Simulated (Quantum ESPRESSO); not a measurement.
# Bands by layer and vacuum level of the (100) face of LiPb (slab Li4Pb3), part 9 of 10

How far below the vacuum do the levels of the (100) face of LiPb (slab Li4Pb3) lie, and where along the normal do they sit?

Quantum ESPRESSO 7.5; DFT, PBEsol, plane waves, ultrasoft GBRV pseudopotentials, scalar-relativistic (the session's first sound run).

So far, work function, upper face (eV): step 5 (planar potential and vacuum level) 2.84; step 9 (with spin–orbit coupling: planar potential) 2.72.

## Step 11: With LDA: self-consistent run

This step: DFT, LDA, plane waves, ultrasoft GBRV pseudopotentials, scalar-relativistic (Quantum ESPRESSO 7.5).

The run is repeated with LDA on the same cell, to see how much the levels hang on the functional.

Input file scf.in:

```
&control
  calculation = 'scf'
  prefix = 'pes'
  outdir = './tmp'
  pseudo_dir = './pp'
  tprnfor = .true.
/
&system
  ibrav = 0
  nat = 7
  ntyp = 2
  ecutwfc = 40.0
  ecutrho = 200.0
  occupations = 'smearing'
  nbnd = 37
  smearing = 'fd'
  degauss = 0.00367
/
&electrons
  conv_thr = 4.2e-08
  mixing_beta = 0.3
  electron_maxstep = 120
  mixing_mode = 'local-TF'
/
ATOMIC_SPECIES
Li 6.9400 li_lda_v1.4.uspp.F.UPF
Pb 207.2000 pb_lda_v1.uspp.F.UPF
CELL_PARAMETERS angstrom
 3.541842850 0.000000000 0.000000000
 0.000000000 3.541842850 0.000000000
 0.000000000 0.000000000 23.625529810
ATOMIC_POSITIONS crystal
Li 0.500000000 0.500000000 0.711493410
Pb 1.000000000 1.000000000 0.647593950
Li 0.500000000 0.500000000 0.574957960
Pb 1.000000000 1.000000000 0.500000000
Li 0.500000000 0.500000000 0.425042040
Pb 1.000000000 1.000000000 0.352406050
Li 0.500000000 0.500000000 0.288506590
K_POINTS automatic
10 10 1 0 0 0
```

Started as:

```sh
$ OMP_NUM_THREADS=1 mpirun -n 4 pw.x -nk 4 -in scf.in > scf.out
```

What it wrote:

```text
[banner, memory and clock lines left out]
Program PWSCF v.7.5 starts

          URL

     Message from routine setup:
     using ibrav=0 with symmetry is DISCOURAGED, use correct ibrav instead

     G-vector sticks info

     bravais-lattice index     =            0
     lattice parameter (alat)  =       6.6931  a.u.
     unit-cell volume          =    2000.0310 (a.u.)^3
     number of atoms/cell      =            7
     number of atomic types    =            2
     number of electrons       =        54.00
     number of Kohn-Sham states=           37
     kinetic-energy cutoff     =      40.0000  Ry
     charge density cutoff     =     200.0000  Ry
     scf convergence threshold =      4.2E-08
     mixing beta               =       0.3000
     number of iterations used =            8  local-TF  mixing
     Exchange-correlation= SLA  PZ   NOGX NOGC
                           (   1   1   0   0   0   0   0)

     celldm(1)=   6.693113  celldm(2)=   0.000000  celldm(3)=   0.000000
     celldm(4)=   0.000000  celldm(5)=   0.000000  celldm(6)=   0.000000

     crystal axes: (cart. coord. in units of alat)
               a(1) = (   1.000000   0.000000   0.000000 )
               a(2) = (   0.000000   1.000000   0.000000 )
               a(3) = (   0.000000   0.000000   6.670406 )

     reciprocal axes: (cart. coord. in units 2 pi/alat)
               b(1) = (  1.000000  0.000000  0.000000 )
               b(2) = (  0.000000  1.000000  0.000000 )
               b(3) = (  0.000000  0.000000  0.149916 )

     PseudoPot. # 1 for Li read from file:
     ./pp/li_lda_v1.4.uspp.F.UPF
     Pseudo is Ultrasoft, Zval =  3.0
     Generated by new atomic code, or converted to UPF format
     Using radial grid of  751 points,  5 beta functions with:
                l(1) =   0
                l(2) =   0
                l(3) =   0
                l(4) =   1
                l(5) =   1
     Q(r) pseudized with 10 coefficients,  rinner =    1.150   1.150   1.150

     PseudoPot. # 2 for Pb read from file:
     ./pp/pb_lda_v1.uspp.F.UPF
     Pseudo is Ultrasoft + core correction, Zval = 14.0
     Generated by new atomic code, or converted to UPF format
     Using radial grid of  899 points,  6 beta functions with:
                l(1) =   0
                l(2) =   0
                l(3) =   1
                l(4) =   1
                l(5) =   2
                l(6) =   2
     Q(r) pseudized with  6 coefficients,  rinner =    1.000   1.000   1.000
                                                       1.000   1.000

     atomic species   valence    mass     pseudopotential
     Li                3.00     6.94000     Li( 1.00)
     Pb               14.00   207.20000     Pb( 1.00)

     16 Sym. Ops., with inversion, found

   Cartesian axes

     site n.     atom                  positions (alat units)
         1        Li     tau(   1) = (   0.5000000   0.5000000   4.7459499  )
         2        Pb     tau(   2) = (   1.0000000   1.0000000   4.3197146  )
         3        Li     tau(   3) = (   0.5000000   0.5000000   3.8352030  )
         4        Pb     tau(   4) = (   1.0000000   1.0000000   3.3352030  )
         5        Li     tau(   5) = (   0.5000000   0.5000000   2.8352030  )
         6        Pb     tau(   6) = (   1.0000000   1.0000000   2.3506914  )
         7        Li     tau(   7) = (   0.5000000   0.5000000   1.9244561  )

     number of k points=    21  Fermi-Dirac smearing, width (Ry)=  0.0037
                       cart. coord. in units 2pi/alat
        k(    1) = (   0.0000000   0.0000000   0.0000000), wk =   0.0200000
        k(    2) = (   0.0000000   0.1000000   0.0000000), wk =   0.0800000
        k(    3) = (   0.0000000   0.2000000   0.0000000), wk =   0.0800000
        k(    4) = (   0.0000000   0.3000000   0.0000000), wk =   0.0800000
        k(    5) = (   0.0000000   0.4000000   0.0000000), wk =   0.0800000
        k(    6) = (   0.0000000  -0.5000000   0.0000000), wk =   0.0400000
        k(    7) = (   0.1000000   0.1000000   0.0000000), wk =   0.0800000
        k(    8) = (   0.1000000   0.2000000   0.0000000), wk =   0.1600000
        k(    9) = (   0.1000000   0.3000000   0.0000000), wk =   0.1600000
        k(   10) = (   0.1000000   0.4000000   0.0000000), wk =   0.1600000
        k(   11) = (   0.1000000  -0.5000000   0.0000000), wk =   0.0800000
        k(   12) = (   0.2000000   0.2000000   0.0000000), wk =   0.0800000
        k(   13) = (   0.2000000   0.3000000   0.0000000), wk =   0.1600000
        k(   14) = (   0.2000000   0.4000000   0.0000000), wk =   0.1600000
        k(   15) = (   0.2000000  -0.5000000   0.0000000), wk =   0.0800000
        k(   16) = (   0.3000000   0.3000000   0.0000000), wk =   0.0800000
        k(   17) = (   0.3000000   0.4000000   0.0000000), wk =   0.1600000
        k(   18) = (   0.3000000  -0.5000000   0.0000000), wk =   0.0800000
        k(   19) = (   0.4000000   0.4000000   0.0000000), wk =   0.0800000
        k(   20) = (   0.4000000  -0.5000000   0.0000000), wk =   0.0800000
        k(   21) = (  -0.5000000  -0.5000000   0.0000000), wk =   0.0200000

     Dense  grid:    95453 G-vectors     FFT dimensions: (  32,  32, 216)

     Smooth grid:    68419 G-vectors     FFT dimensions: (  27,  27, 180)

     Check: negative core charge=   -0.000007

     Initial potential from superposition of free atoms

     starting charge      52.1916, renormalised to      54.0000

     negative rho (up, down):  4.698E-02 0.000E+00
     Starting wfcs are   47 randomized atomic wfcs

     per-process dynamical memory:   100.8 Mb

     Self-consistent Calculation

     iteration #  1     ecut=    40.00 Ry     beta= 0.30
     Davidson diagonalization with overlap
     ethr =  1.00E-02,  avg # of iterations =  7.1

     negative rho (up, down):  7.235E-02 0.000E+00

     total energy              =    -549.86159669 Ry
     estimated scf accuracy    <      13.92805848 Ry

     iteration #  2     ecut=    40.00 Ry     beta= 0.30
     Davidson diagonalization with overlap
     ethr =  1.00E-02,  avg # of iterations =  1.0

     negative rho (up, down):  1.078E-01 0.000E+00

     total energy              =    -549.00967995 Ry
     estimated scf accuracy    <       7.67970228 Ry

     iteration #  3     ecut=    40.00 Ry     beta= 0.30
     Davidson diagonalization with overlap
     ethr =  1.00E-02,  avg # of iterations =  1.0

     negative rho (up, down):  9.585E-02 0.000E+00

     total energy              =    -549.38510197 Ry
     estimated scf accuracy    <       0.09379746 Ry

     iteration #  4     ecut=    40.00 Ry     beta= 0.30
[...]
Davidson diagonalization with overlap
     ethr =  3.34E-07,  avg # of iterations =  4.4

     negative rho (up, down):  5.245E-02 0.000E+00

     total energy              =    -549.38139673 Ry
     estimated scf accuracy    <       0.00013432 Ry

     iteration # 11     ecut=    40.00 Ry     beta= 0.30
     Davidson diagonalization with overlap
     ethr =  2.49E-07,  avg # of iterations =  7.0

     negative rho (up, down):  5.056E-02 0.000E+00

     total energy              =    -549.38135045 Ry
     estimated scf accuracy    <       0.00003605 Ry

     iteration # 12     ecut=    40.00 Ry     beta= 0.30
     Davidson diagonalization with overlap
     ethr =  6.68E-08,  avg # of iterations =  8.6

     negative rho (up, down):  4.888E-02 0.000E+00

     total energy              =    -549.38138206 Ry
     estimated scf accuracy    <       0.00001282 Ry

     iteration # 13     ecut=    40.00 Ry     beta= 0.30
     Davidson diagonalization with overlap
     ethr =  2.37E-08,  avg # of iterations =  6.4

     negative rho (up, down):  4.904E-02 0.000E+00

     total energy              =    -549.38139015 Ry
     estimated scf accuracy    <       0.00000281 Ry

     iteration # 14     ecut=    40.00 Ry     beta= 0.30
     Davidson diagonalization with overlap
     ethr =  5.20E-09,  avg # of iterations =  7.1

     negative rho (up, down):  4.918E-02 0.000E+00

     total energy              =    -549.38139522 Ry
     estimated scf accuracy    <       0.00000164 Ry

     iteration # 15     ecut=    40.00 Ry     beta= 0.30
     Davidson diagonalization with overlap
     ethr =  3.04E-09,  avg # of iterations =  4.1

     negative rho (up, down):  4.929E-02 0.000E+00

     total energy              =    -549.38139550 Ry
     estimated scf accuracy    <       0.00000012 Ry

     iteration # 16     ecut=    40.00 Ry     beta= 0.30
     Davidson diagonalization with overlap
     ethr =  2.25E-10,  avg # of iterations = 13.1

     negative rho (up, down):  4.925E-02 0.000E+00

     End of self-consistent calculation

          k = 0.0000 0.0000 0.0000 (  8577 PWs)   bands (ev):

   -43.8904 -43.8904 -43.2699 -43.2692 -14.4445 -14.3976 -14.3727 -14.3722
   -14.2616 -14.2616 -14.2360 -14.2029 -14.1901 -14.1494 -14.1494 -14.1405
   -14.1403 -14.1403 -14.1403  -8.0574  -7.5696  -6.9555  -1.0784   0.2582
     1.8919   3.2880   4.1765   4.6750   4.6750   5.0853   5.2104   5.2104
     6.1548   6.1976   6.1976   7.1495   8.0558

          k = 0.0000 0.1000 0.0000 (  8577 PWs)   bands (ev):

   -43.8903 -43.8903 -43.2698 -43.2691 -14.4304 -14.3895 -14.3574 -14.3564
   -14.2706 -14.2607 -14.2275 -14.2102 -14.1811 -14.1580 -14.1486 -14.1485
   -14.1481 -14.1478 -14.1395  -7.9599  -7.4712  -6.8544  -0.9888   0.3537
     1.9985   3.3961   3.6170   4.0656   4.3241   4.8132   4.8845   5.2018
     5.3494   6.2716   6.3310   7.2587   8.3848

          k = 0.0000 0.2000 0.0000 (  8569 PWs)   bands (ev):

   -43.8899 -43.8899 -43.2694 -43.2688 -14.4116 -14.3541 -14.3255 -14.3171
   -14.2939 -14.2583 -14.2292 -14.1974 -14.1804 -14.1696 -14.1678 -14.1677
   -14.1515 -14.1461 -14.1373  -7.6760  -7.1840  -6.5579  -0.7367   0.6260
     1.8464   2.1925   2.4009   2.9491   3.7218   4.6309   5.2170   5.5488
     5.7553   6.5881   6.7169   7.3387   7.5661

          k = 0.0000 0.3000 0.0000 (  8552 PWs)   bands (ev):

   -43.8896 -43.8896 -43.2690 -43.2684 -14.4030 -14.3233 -14.3113 -14.3003
   -14.2657 -14.2553 -14.2525 -14.2079 -14.1956 -14.1921 -14.1919 -14.1455
   -14.1432 -14.1347 -14.1030  -7.2452  -6.7454  -6.1014  -0.3799   0.2044
     0.5983   0.9689   1.2752   2.8344   4.1886   5.0377   5.8470   6.0999
     6.1759   6.3894   6.7654   7.1750   7.3054

          k = 0.0000 0.4000 0.0000 (  8560 PWs)   bands (ev):

[...]
6.5899   6.8452   6.9526   7.1434   7.8630

          k = 0.0000-0.5000 0.0000 (  8514 PWs)   bands (ev):

[...]
7.0244   7.0467   7.2161   7.9046   8.1168

          k = 0.1000 0.1000 0.0000 (  8557 PWs)   bands (ev):

[...]
5.2295   5.3183   6.3887   7.3661   8.3545

          k = 0.1000 0.2000 0.0000 (  8556 PWs)   bands (ev):

[...]
5.3883   5.6658   6.7053   7.2887   7.6751

          k = 0.1000 0.3000 0.0000 (  8540 PWs)   bands (ev):

[...]
5.8342   6.1932   6.2330   7.0872   7.2988

          k = 0.1000 0.4000 0.0000 (  8528 PWs)   bands (ev):

[...]
6.0718   6.1190   6.7974   7.0460   7.1149

          k = 0.1000-0.5000 0.0000 (  8516 PWs)   bands (ev):

[...]
6.2568   6.4575   7.0674   7.1671   7.2315

          k = 0.2000 0.2000 0.0000 (  8549 PWs)   bands (ev):

[...]
5.0891   6.0113   6.9150   7.0570   7.9523

          k = 0.2000 0.3000 0.0000 (  8529 PWs)   bands (ev):

[...]
5.5086   6.1862   6.5605   7.1435   7.5696

          k = 0.2000 0.4000 0.0000 (  8529 PWs)   bands (ev):

[...]
5.1224   6.2600   6.4344   7.1642   7.2617

          k = 0.2000-0.5000 0.0000 (  8526 PWs)   bands (ev):

[...]
5.0184   5.8667   6.7586   6.9071   7.3893

          k = 0.3000 0.3000 0.0000 (  8540 PWs)   bands (ev):

[...]
5.8815   6.0658   6.9777   6.9820   7.3395

          k = 0.3000 0.4000 0.0000 (  8520 PWs)   bands (ev):

[...]
5.4479   6.1880   6.4371   6.6176   6.6360

          k = 0.3000-0.5000 0.0000 (  8562 PWs)   bands (ev):

[...]
5.1851   5.6783   5.8320   6.6447   6.7825

          k = 0.4000 0.4000 0.0000 (  8550 PWs)   bands (ev):

[...]
5.2737   5.6317   5.6826   6.2541   6.3123

          k = 0.4000-0.5000 0.0000 (  8574 PWs)   bands (ev):

   -43.8881 -43.8881 -43.2674 -43.2668 -14.3695 -14.3471 -14.3374 -14.3127
   -14.3125 -14.2794 -14.2314 -14.2221 -14.2165 -14.2078 -14.1009 -14.1003
   -14.0450 -14.0232 -14.0204  -5.1745  -4.6492  -4.0165  -0.4374   0.0562
     0.2603   0.7835   0.8913   1.6808   1.9653   3.6982   4.9661   4.9668
     5.0560   5.1329   5.5115   6.0610   6.2279

          k =-0.5000-0.5000 0.0000 (  8580 PWs)   bands (ev):

   -43.8880 -43.8880 -43.2673 -43.2667 -14.3790 -14.3463 -14.3463 -14.3224
   -14.3222 -14.2738 -14.2306 -14.2306 -14.2157 -14.2157 -14.0938 -14.0814
   -14.0351 -14.0052 -14.0052  -4.9161  -4.3890  -3.7729  -0.2853  -0.2853
     0.2382   0.2382   1.1607   1.1607   2.3740   4.1753   4.6727   4.7138
     4.8356   5.0601   5.0601   6.0885   6.0885

     the Fermi energy is     2.3245 ev

!    total energy              =    -549.38139623 Ry
     estimated scf accuracy    <       0.00000004 Ry
     smearing contrib. (-TS)   =      -0.00158866 Ry
     internal energy E=F+TS    =    -549.37980757 Ry

     The total energy is F=E-TS. E is the sum of the following terms:
     one-electron contribution =   -1962.05806852 Ry
     hartree contribution      =     995.87726886 Ry
     xc contribution           =    -202.23172345 Ry
     ewald contribution        =     619.03271554 Ry

     convergence has been achieved in  16 iterations

     negative rho (up, down):  4.925E-02 0.000E+00

     Forces acting on atoms (cartesian axes, Ry/au):

     atom    1 type  1   force =     0.00000000    0.00000000   -0.00432772
     atom    2 type  2   force =     0.00000000    0.00000000   -0.00162341
     atom    3 type  1   force =     0.00000000    0.00000000   -0.00030775
     atom    4 type  2   force =     0.00000000    0.00000000    0.00000000
     atom    5 type  1   force =     0.00000000    0.00000000    0.00030775
     atom    6 type  2   force =     0.00000000    0.00000000    0.00162341
     atom    7 type  1   force =     0.00000000    0.00000000    0.00432772

     Total force =     0.006551     Total SCF correction =     0.000550

     XML data file, charge density, pseudopotentials, collected wavefunctions

                                        0.00s GPU  (     715 calls)
```

The job ended after 52 s (4 MPI ranks of Intel Xeon Platinum 8488C (Sapphire Rapids), shared host; 3.4 min of CPU time).

Numbers from this step:

| Property | Result |
| --- | --- |
| free energy | -7474.7147 eV |
| Fermi energy | 2.325 eV |

## Step 12: With LDA: planar potential

pp.x writes the bare plus Hartree potential and average.x takes its planar mean, whose flat part in the vacuum is the vacuum level.

Input file pp.in:

```
&inputpp
  prefix = 'pes'
  outdir = './tmp'
  filplot = 'v.dat'
  plot_num = 11
/
```

Input file average.in:

```
1
v.dat
1.0
400
3
3.779
```

Started as:

```sh
$ OMP_NUM_THREADS=1 pp.x -in pp.in > pp.out
$ OMP_NUM_THREADS=1 average.x < average.in > average.out
```

What it wrote:

```text
[banner, memory and clock lines left out]
Program POST-PROC v.7.5 starts

          URL

     ./tmp/pes.save/

     IMPORTANT: XC functional enforced from input :
     Exchange-correlation= PZ
                           (   1   1   0   0   0   0   0)
     Any further DFT definition will be discarded
     Please, verify this is what you really want

     G-vector sticks info

     Check: negative core charge=   -0.000007

     negative rho (up, down):  4.925E-02 0.000E+00

     Calling punch_plot, plot_num =  11
     Writing data to file  v.dat
     Message from routine chdens:
     namelist plot not found or invalid, exiting
```

Elapsed: 3.1 s, on 1 MPI rank.

Numbers from this step:

| Item | Value |
| --- | --- |
| work function, upper face | 2.936 eV |
| work function, lower face | 2.936 eV |

From the Fermi level. The planar mean, electrostatic potential by z:

z (Å), planar mean, electrostatic potential (eV) and a bar from the least value:
```
        0        2.9 ##############################
        1        2.9 ##############################
        2        2.9 ##############################
        3        2.9 ##############################
        4        2.9 ##############################
        5        2.6 #############################
        6        1.3 ###########################
        7       -1.5 #####################
        8      -10.8 ##
        9       -5.1 ##############
       10       -0.8 ######################
       11       -3.1 ##################
       12      -12.0 
       13       -0.5 #######################
       14       -0.6 #######################
       15      -10.9 ##
       16       -5.2 ##############
       17       -0.9 ######################
       18        2.1 ############################
       19        2.8 ##############################
       20        2.9 ##############################
       21        2.9 ##############################
       22        2.9 ##############################
       23        2.9 ##############################
```

(Continued in part 10 of 10.)

[Logs are printed without paths, hosts, clocks, repeated set-up lines and the standing remarks that a program may print on its own settings, such as how far it seeks lower states.]

[Hosts, paths, dates, database ids (printed as entryN), source tags and the programs' standing remarks are cut or masked in the printed files.]

[Maps of the electrostatic potential energy from the unnamed code leave out the sawtooth potential of an applied field or a dipole correction, so their vacuum need not be flat; work functions include it.]
